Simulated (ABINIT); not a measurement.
**Beyond one shot: BeS (F-43m)**

Wanted: G0W0 and self-consistent gaps of BeS (F-43m), with the cost of the cycles.

Program: ABINIT 10.8.3. Level of theory: PBE and many-body steps on it, plane waves. Results are calculated unless marked as measured.

The database entry behind the starting cell differs from later determinations by our own check (0.1 to 0.3 % short, probably kX units), so it need not match the best structure at ambient conditions.

## (1) The structure

The structure is cubic, space group F-43m (No. 216). Conventional cell: a = 4.850 Å, b = 4.850 Å, c = 4.850 Å, α = 90.00°, β = 90.00°, γ = 90.00°. Nearest to Be lie 4 S at 2.10 Å. S has 4 Be at 2.10 Å nearest. Farther neighbours and most contacts between anions are not listed.

The cell and positions come from the Crystallography Open Database and are kept as given unless a step says otherwise.

## (2) Empty states on the mesh, 4×4×4 mesh, 43 bands

This step: ABINIT 10.8.3; DFT, PBE, plane waves, norm-conserving pseudopotentials.

The sums over transitions need many empty states on a uniform mesh; this step solves for them.

Input file run.abi:

```
acell 3*1.0 Angstrom
rprim 
  0.000000000000 2.425000000000 2.425000000000
  2.425000000000 -0.000000000000 2.425000000000
  2.425000000000 2.425000000000 -0.000000000000
ntypat 2
znucl 4 16
natom 2
typat 1 2
xred 
  0.000000000000 0.000000000000 0.000000000000
  0.250000000000 0.250000000000 0.250000000000
pp_dirpath "pseudos"
pseudos "Be.upf, S.upf"
ecut 38
ngkpt 4 4 4
nshiftk 1
shiftk 0 0 0
kptopt 1
chksymbreak 0
iscf -2
irdden 1
istwfk *1
nband 43
nbdbuf 4
tolwfr 1e-09
nstep 60
prtvol 0
indata_prefix "in"
outdata_prefix "out"
tmpdata_prefix "tmp"
```

The run is started by

```sh
> OMP_NUM_THREADS=1 mpirun -n 4 abinit run.abi > log
```

Numbers of over 12 decimals in the logs are rounded to 6 here.

The program printed:

```text
.Version 10.8.3 of ABINIT. v10.8.2 released Aug 2026.

 Symmetries : space group F-4 3 m (#216); Bravais cF (face-center cubic)
[... echo of the input left out ...]
== DATASET  1 ==================================================================
-   mpi_nproc: 4, omp_nthreads: 1 (-1 if OMP is not activated)

--- !DatasetInfo
iteration_state: {dtset: 1, }
dimensions: {natom: 2, nkpt: 8, mband: 43, nsppol: 1, nspinor: 1, nspden: 1, mpw: 2180, }
cutoff_energies: {ecut:  38.0, pawecutdg:  -1.0, }
[...]
1.62066    1.62066    1.62066    1.95925    1.95925    1.95925    1.96813    1.97148
   1.97148    2.02882    2.02882    2.02882    2.22469    2.22469    2.22469    2.35031
   2.35118    2.35456    2.35569
 prteigrs : prtvol=0 or 1, do not print more k-points.

== END DATASET(S) ==============================================================
================================================================================

 -outvars: echo values of variables after computation  --------
            nband          43
             nkpt           8
          spgroup         216
 [... the other variables as echoed above ...]

 Calculation completed.
```

Elapsed: 4.9 s, on 4 MPI ranks of Arm Neoverse V1, shared host; peak memory 0.25 GiB; 19 s of CPU time.

This step gave:

| Item | Value |
| --- | --- |
| gap | 3.114 eV |
| k of the valence top | 0, 0, 0 |
| k of the conduction bottom | 0.5, 0.5, 0 |
| least direct gap | 5.664 eV |
| k points computed | 8 |
| lowest point of the top converged band, above the valence top | 53.1746 eV |

On this mesh the gap is 3.114 eV.

The density comes from a self-consistent run that is not shown.

## (3) Screening, 4×4×4 mesh, 39 bands, screening to 130.6 eV

The RPA dielectric matrix is built and inverted for each q.

This step: RPA screening on PBE, plane waves, norm-conserving pseudopotentials.

run.abi, as its differences from that of step 2:

```diff
@@ -20,10 +20,11 @@
 chksymbreak 0
-iscf -2
-irdden 1
 istwfk *1
-nband 43
-nbdbuf 4
-tolwfr 1e-09
-nstep 60
-prtvol 0
+occopt 1
+irdwfk 1
+optdriver 3
+nband 39
+ecuteps 4.8
+inclvkb 2
+awtr 1
+symchi 1
 indata_prefix "in"
```

The program printed:

```text
.Version 10.8.3 of ABINIT. v10.8.2 released Aug 2026.

 Symmetries : space group F-4 3 m (#216); Bravais cF (face-center cubic)
[... echo of the input left out ...]
== DATASET  1 ==================================================================
-   mpi_nproc: 4, omp_nthreads: 1 (-1 if OMP is not activated)

--- !DatasetInfo
iteration_state: {dtset: 1, }
dimensions: {natom: 2, nkpt: 8, mband: 39, nsppol: 1, nspinor: 1, nspden: 1, mpw: 2180, }
cutoff_energies: {ecut:  38.0, pawecutdg:  -1.0, }
electrons: {nelect:   1.00000000E+01, charge:   0.00000000E+00, occopt:   1.00000000E+00, tsmear:   1.00000000E-02, }

 SCREENING: Calculation of the susceptibility and dielectric matrices

 Based on a program developped by R.W. Godby, V. Olevano, G. Onida, and L. Reining.
 Incorporated in ABINIT by V. Olevano, G.-M. Rignanese, and M. Torrent.
.Using double precision arithmetic ; gwpc =  8

[... cell and pseudopotentials left out ...]
--------------------------------------------------------------------------------

 ==== K-mesh for the wavefunctions ====
 Number of points in the irreducible wedge :     8
[... list of points left out ...]
 Together with 24 symmetry operations and time-reversal symmetry
 yields    64 points in the full Brillouin Zone.

 ==== Q-mesh for the screening function ====
 Number of points in the irreducible wedge :     8
[... list of points left out ...]
 Together with 24 symmetry operations and time-reversal symmetry
 yields    64 points in the full Brillouin Zone.

 setmesh: FFT mesh size selected  =    25x   25x   25
          total number of points  =        15625

 vcoul_init : cutoff-mode = AUXILIARY_FUNCTION
 q-points for optical limit:   1
     1)      0.000010    0.000020    0.000030

- screening: taking advantage of time-reversal symmetry
- Maximum band index for partially occupied states nbvw = 5
- Remaining bands to be divided among processors   nbcw = 34
- Number of bands treated by each node ~8

 Number of electrons calculated from density =   10.0000; Expected =   10.0000
 average of density, n =  0.051956
 r_s =    1.6625
 omega_plasma =   21.9874 [eV]

 calculating chi0 at frequencies [eV] :
  1    0.000000E+00    0.000000E+00
  2    0.000000E+00    2.198744E+01

--------------------------------------------------------------------------------
  q-point number  1        q = ( 0.000000, 0.000000, 0.000000) [r.l.u.]
--------------------------------------------------------------------------------
[... chi0 elements left out ...]
 For q-point:  0.000010 0.000020 0.000030
  dielectric constant =   5.7408
  dielectric constant without local fields =   6.6437

  Average fulfillment of the sum rule on Im[epsilon] for q-point    1 :     62.58  [%]
[... wings left out ...]
  q-point number  2        q = ( 0.250000, 0.000000, 0.000000) [r.l.u.]
--------------------------------------------------------------------------------
[... chi0 elements left out ...]
  Average fulfillment of the sum rule on Im[epsilon] for q-point    2 :     75.74  [%]

 [... 6 further q-points ...]
```

Wall time 3.9 s (4 MPI ranks); peak memory 0.4 GiB; 15 s of CPU time.

Numbers from this step:

```yaml
eps_infinity_with_local_fields_on_this_mesh_along_the_program_s_q_direction: 5.741
the_same_without_local_fields: 6.644
plasma_frequency: 21.99 eV
plane_waves_in_the_screening_matrix: 113
```

Local fields lower ε∞ by 14 %. On a Γ-centred mesh this coarse the value itself is usually too large, while a short band sum pulls it down.

## (4) G0W0

The self-energy is evaluated for the states that the input lists, and the levels follow from it, in one-shot runs by the linearised quasiparticle equation.

This step: G0W0 on PBE, plane waves, norm-conserving pseudopotentials.

run.abi, as its differences from that of step 3:

```diff
@@ -23,8 +23,17 @@
 irdwfk 1
-optdriver 3
+optdriver 4
 nband 39
+gwcalctyp 0
+ecutsigx 38
+symsigma 1
+nkptgw 2
+kptgw 
+  0.0000000000 0.0000000000 0.0000000000
+  0.5000000000 0.5000000000 0.0000000000
+bdgw 
+  3 8
+  4 7
 ecuteps 4.8
-inclvkb 2
-awtr 1
-symchi 1
+irdscr 1
+ppmodel 1
 indata_prefix "in"
```

The program printed:

```text
.Version 10.8.3 of ABINIT. v10.8.2 released Aug 2026.

 Symmetries : space group F-4 3 m (#216); Bravais cF (face-center cubic)
[... echo of the input left out ...]
== DATASET  1 ==================================================================
-   mpi_nproc: 4, omp_nthreads: 1 (-1 if OMP is not activated)

--- !DatasetInfo
iteration_state: {dtset: 1, }
dimensions: {natom: 2, nkpt: 8, mband: 39, nsppol: 1, nspinor: 1, nspden: 1, mpw: 2180, }
cutoff_energies: {ecut:  38.0, pawecutdg:  -1.0, }
electrons: {nelect:   1.00000000E+01, charge:   0.00000000E+00, occopt:   1.00000000E+00, tsmear:   1.00000000E-02, }

 SIGMA: Calculation of the GW corrections

 Based on a program developped by R.W. Godby, V. Olevano, G. Onida, and L. Reining.
 Incorporated in ABINIT by V. Olevano, G.-M. Rignanese, and M. Torrent.
.Using double precision arithmetic ; gwpc =  8

[... cell and pseudopotentials left out ...]
--------------------------------------------------------------------------------

 ==== K-mesh for the wavefunctions ====
 Number of points in the irreducible wedge :     8
[... list of points left out ...]
 Together with 24 symmetry operations and time-reversal symmetry
 yields    64 points in the full Brillouin Zone.

 ==== Q-mesh for screening function ====
 Number of points in the irreducible wedge :     8
[... list of points left out ...]
 Together with 24 symmetry operations and time-reversal symmetry
 yields    64 points in the full Brillouin Zone.

 vcoul_init : cutoff-mode = AUXILIARY_FUNCTION
 q-points for optical limit:   1
     1)      0.000010    0.000020    0.000030
 setmesh: FFT mesh size selected  =    36x   36x   36
          total number of points  =        46656

 Number of electrons calculated from density =   10.0000; Expected =   10.0000
 average of density, n =  0.051956
 r_s =    1.6625
 omega_plasma =   21.9874 [eV]

 === KS Band Gaps ===
  >>>> For spin  1
   Minimum direct gap =   5.6639 [eV], located at k-point      :   0.0000  0.0000  0.0000
   Fundamental gap    =   3.1135 [eV], Top of valence bands at :   0.0000  0.0000  0.0000
                                       Bottom of conduction at :   0.5000  0.5000  0.0000
 SIGMA fundamental parameters:
 PLASMON POLE MODEL  1
 number of plane-waves for SigmaX                 2109
 number of plane-waves for SigmaC and W            113
 number of plane-waves for wavefunctions          2109
 number of bands                                    39
 number of independent spin polarizations            1
 number of spinorial components                      1
 number of k-points in IBZ                           8
 number of q-points in IBZ                           8
 number of symmetry operations                      24
 number of k-points in BZ                           64
 number of q-points in BZ                           64
 number of frequencies for dSigma/dE                 9
 frequency step for dSigma/dE [eV]                0.25
 number of omega for Sigma on real axis              0
 max omega for Sigma on real axis  [eV]           0.00
 zcut for avoiding poles [eV]                     0.10

 EPSILON^-1 parameters (SCR file):
 dimension of the eps^-1 matrix on file            113
 dimension of the eps^-1 matrix used               113
 number of plane-waves for wavefunctions          2109
 number of bands                                    39
 number of q-points in IBZ                           8
 number of frequencies                               2
 number of real frequencies                          1
 number of imag frequencies                          1

 matrix elements of self-energy operator (all in [eV])

 Perturbative Calculation

--- !SelfEnergy_ee
iteration_state: {dtset: 1, }
kpoint     : [   0.000,    0.000,    0.000, ]
spin       : 1
KS_gap     :    5.664
QP_gap     :    7.468
Delta_QP_KS:    1.804
data: !SigmaeeData |
     Band     E0 <VxcDFT>   SigX SigC(E0)      Z dSigC/dE  Sig(E)    E-E0       E
        3   3.822 -13.734 -16.694   2.017   0.796  -0.257 -14.484  -0.751   3.071
        4   3.822 -13.734 -16.694   2.017   0.796  -0.257 -14.484  -0.751   3.071
        5   3.822 -13.734 -16.694   2.017   0.796  -0.257 -14.484  -0.751   3.071
        6   9.486 -11.063  -5.752  -4.016   0.813  -0.230 -10.010   1.053  10.539
        7   9.486 -11.063  -5.752  -4.016   0.813  -0.230 -10.010   1.053  10.539
        8   9.486 -11.063  -5.752  -4.016   0.813  -0.230 -10.010   1.053  10.539

--- !SelfEnergy_ee
iteration_state: {dtset: 1, }
kpoint     : [   0.500,    0.500,    0.000, ]
spin       : 1
KS_gap     :    5.752
QP_gap     :    7.238
Delta_QP_KS:    1.487
data: !SigmaeeData |
     Band     E0 <VxcDFT>   SigX SigC(E0)      Z dSigC/dE  Sig(E)    E-E0       E
        4   1.183 -12.598 -16.427   2.642   0.785  -0.273 -13.530  -0.932   0.252
        5   1.183 -12.598 -16.427   2.642   0.785  -0.273 -13.530  -0.932   0.252
        6   6.935  -9.342  -5.026  -3.644   0.826  -0.211  -8.787   0.555   7.490
        7   8.740 -10.497  -5.690  -3.797   0.819  -0.221  -9.669   0.828   9.568

== END DATASET(S) ==============================================================
================================================================================

 -outvars: echo values of variables after computation  --------
           etotal      0.0000000000E+00
            nband          39
             nkpt           8
          spgroup         216
 [... the other variables as echoed above ...]

 Calculation completed.
```

Run time: 2.8 s. Hardware: 4 MPI ranks; peak memory 0.11 GiB; 11 s of CPU time.

Numbers from this step:

* G0W0 gap on the points computed: 4.419 eV
* starting gap on the mesh: 3.114 eV
* k of the valence top: 0, 0, 0
* k of the conduction bottom: 0.5, 0.5, 0
* Z at the valence top: 0.796
* Z at the conduction bottom: 0.826
* least direct G0W0 gap on the computed points: 7.238 eV

The gap on the mesh goes from 3.11 eV to 4.42 eV, a correction of +1.31 eV.

## (5) evGW0, cycle 1

This step: evGW0 on PBE, plane waves, norm-conserving pseudopotentials.

run.abi, as its differences from that of step 4:

```diff
@@ -25,12 +25,24 @@
 nband 39
-gwcalctyp 0
+gwcalctyp 10
 ecutsigx 38
 symsigma 1
-nkptgw 2
+nkptgw 8
 kptgw 
   0.0000000000 0.0000000000 0.0000000000
+  0.2500000000 0.0000000000 0.0000000000
+  0.5000000000 0.0000000000 0.0000000000
+  0.2500000000 0.2500000000 0.0000000000
+  0.5000000000 0.2500000000 0.0000000000
+  -0.2500000000 0.2500000000 0.0000000000
   0.5000000000 0.5000000000 0.0000000000
+  -0.2500000000 0.5000000000 0.2500000000
 bdgw 
-  3 8
-  4 7
+  1 9
+  1 9
+  1 9
+  1 9
+  1 9
+  1 9
+  1 9
+  1 9
 ecuteps 4.8
```

The program printed:

```text
.Version 10.8.3 of ABINIT. v10.8.2 released Aug 2026.

 Symmetries : space group F-4 3 m (#216); Bravais cF (face-center cubic)
[... echo of the input left out ...]
== DATASET  1 ==================================================================
-   mpi_nproc: 4, omp_nthreads: 1 (-1 if OMP is not activated)

--- !DatasetInfo
iteration_state: {dtset: 1, }
dimensions: {natom: 2, nkpt: 8, mband: 39, nsppol: 1, nspinor: 1, nspden: 1, mpw: 2180, }
cutoff_energies: {ecut:  38.0, pawecutdg:  -1.0, }
electrons: {nelect:   1.00000000E+01, charge:   0.00000000E+00, occopt:   1.00000000E+00, tsmear:   1.00000000E-02, }

 SIGMA: Calculation of the GW corrections

 Based on a program developped by R.W. Godby, V. Olevano, G. Onida, and L. Reining.
 Incorporated in ABINIT by V. Olevano, G.-M. Rignanese, and M. Torrent.
.Using double precision arithmetic ; gwpc =  8

[... cell and pseudopotentials left out ...]
--------------------------------------------------------------------------------

 ==== K-mesh for the wavefunctions ====
 Number of points in the irreducible wedge :     8
[... list of points left out ...]
 Together with 24 symmetry operations and time-reversal symmetry
 yields    64 points in the full Brillouin Zone.

 ==== Q-mesh for screening function ====
 Number of points in the irreducible wedge :     8
[... list of points left out ...]
 Together with 24 symmetry operations and time-reversal symmetry
 yields    64 points in the full Brillouin Zone.

 vcoul_init : cutoff-mode = AUXILIARY_FUNCTION
 q-points for optical limit:   1
     1)      0.000010    0.000020    0.000030
 setmesh: FFT mesh size selected  =    36x   36x   36
          total number of points  =        46656

 Number of electrons calculated from density =   10.0000; Expected =   10.0000
[...]
QP_gap     :    7.238
Delta_QP_KS:    1.487
data: !SigmaeeData |
     Band     E_DFT   <VxcDFT>   E(N-1)  <Hhartree>   SigX  SigC[E(N-1)]    Z     dSigC/dE  Sig[E(N)]  DeltaE  E(N)_pert E(N)_diago
[...]
--- !SelfEnergy_ee
iteration_state: {dtset: 1, }
kpoint     : [  -0.250,    0.500,    0.250, ]
spin       : 1
KS_gap     :    9.803
QP_gap     :   11.386
Delta_QP_KS:    1.583
data: !SigmaeeData |
     Band     E_DFT   <VxcDFT>   E(N-1)  <Hhartree>   SigX  SigC[E(N-1)]    Z     dSigC/dE  Sig[E(N)]  DeltaE  E(N)_pert E(N)_diago
[...]
8    12.261   -10.729    12.261    22.990    -4.672    -4.839     0.799    -0.252    -9.756     0.973    13.234    13.480
        9    12.660   -12.417    12.660    25.077    -6.234    -4.740     0.789    -0.268   -11.279     1.138    13.798    14.103

 New Fermi energy :        1.926666E-01 Ha ,    5.242726E+00 eV
 New Exchange energy :    -4.421916E+00 Ha ,   -1.203265E+02 eV

 === QP Band Gaps ===
  >>>> For spin  1
   Minimum direct gap =   7.6099 [eV], located at k-point      :   0.5000  0.5000  0.0000
   Fundamental gap    =   4.7289 [eV], Top of valence bands at :   0.0000  0.0000  0.0000
                                       Bottom of conduction at :   0.5000  0.5000  0.0000

 writing QP data on file : out_QPS

 Convergence of QP corrections
 >>>>> For spin  1 <<<<<
.  kptgw no:  1; Maximum DeltaE = (  -7.357  -0.000) for band index:  1
.  kptgw no:  2; Maximum DeltaE = (  -7.357   0.000) for band index:  1
.  kptgw no:  3; Maximum DeltaE = (  -7.357   0.000) for band index:  1
[...]
.  kptgw no:  7; Maximum DeltaE = (  -7.357  -0.000) for band index:  1
.  kptgw no:  8; Maximum DeltaE = (  -7.357  -0.000) for band index:  1

== END DATASET(S) ==============================================================
================================================================================

 -outvars: echo values of variables after computation  --------
           etotal      0.0000000000E+00
            nband          39
             nkpt           8
          spgroup         216
 [... the other variables as echoed above ...]

 Calculation completed.
```

The job ended after 14 s (4 MPI ranks; peak memory 0.59 GiB; 55 s of CPU time).

This step gave:

- quasiparticle gap on the mesh: 4.729 eV
- gap of the density functional on the mesh: 3.114 eV
- k of the valence top: 0, 0, 0
- k of the conduction bottom: 0.5, 0.5, 0
- Z at the valence top: 0.796
- Z at the conduction bottom: 0.826
- least direct quasiparticle gap on the computed points: 7.61 eV

Against G0W0 in ABINIT (4×4×4 mesh, 39 bands, screening to 130.6 eV, Godby-Needs plasmon pole), the gap moves by +0.310 eV. This first cycle still uses the starting levels; it takes the full correction, at all points of the mesh, and its linearised value is 4.419 eV.

## (6) evGW0, cycle 2

The corrected levels of the last cycle go back in.

run.abi, as its differences from that of step 5:

```diff
@@ -50,2 +50,3 @@
 ppmodel 1
+irdqps 1
 indata_prefix "in"
```

The program printed:

```text
.Version 10.8.3 of ABINIT. v10.8.2 released Aug 2026.

 Symmetries : space group F-4 3 m (#216); Bravais cF (face-center cubic)
[... echo of the input left out ...]
== DATASET  1 ==================================================================
-   mpi_nproc: 4, omp_nthreads: 1 (-1 if OMP is not activated)

--- !DatasetInfo
iteration_state: {dtset: 1, }
dimensions: {natom: 2, nkpt: 8, mband: 39, nsppol: 1, nspinor: 1, nspden: 1, mpw: 2180, }
cutoff_energies: {ecut:  38.0, pawecutdg:  -1.0, }
[...]
.  kptgw no:  3; Maximum DeltaE = (   0.116   0.001) for band index:  3
[...]
.  kptgw no:  7; Maximum DeltaE = (  -0.149  -0.000) for band index:  8
.  kptgw no:  8; Maximum DeltaE = (  -0.141   0.004) for band index:  9

== END DATASET(S) ==============================================================
================================================================================

 -outvars: echo values of variables after computation  --------
           etotal      0.0000000000E+00
            nband          39
             nkpt           8
          spgroup         216
 [... the other variables as echoed above ...]

 Calculation completed.
```

Elapsed: 14 s, on 4 MPI ranks; peak memory 0.59 GiB; 55 s of CPU time.

This step gave:

```yaml
quasiparticle_gap_on_the_mesh: 4.604 eV
gap_of_the_density_functional_on_the_mesh: 3.114 eV
k_of_the_valence_top: 0, 0, 0
k_of_the_conduction_bottom: 0.5, 0.5, 0
least_direct_quasiparticle_gap_on_the_computed_points: 7.458 eV
```

Against the cycle before, the gap moves by −0.125 eV.

(Continued in part 2 of 3.)

[Paths, hosts, dates, memory and timing lines, banners, echoed tables and standing remarks are left out of the program output.]

[Logs are printed without paths, hosts, clocks, repeated set-up lines and the standing remarks that a program may print on its own settings, such as how far it seeks lower states.]

[Runs of the session that timed out or met a known fault of the program may be left out.]

[Hosts, paths, dates, database ids (printed as entryN), source tags and the programs' standing remarks are cut or masked in the printed files.]

[G0W0 gaps are taken among the corrected bands and points alone; a level outside them can change the order at an edge.]

[Where the unnamed code stands beside ABINIT at settings called matched, ABINIT's density can come from a denser mesh and the files from another edition; pairs whose starting gaps differed by over 0.03 eV were left out, so agreement reads better than it is.]
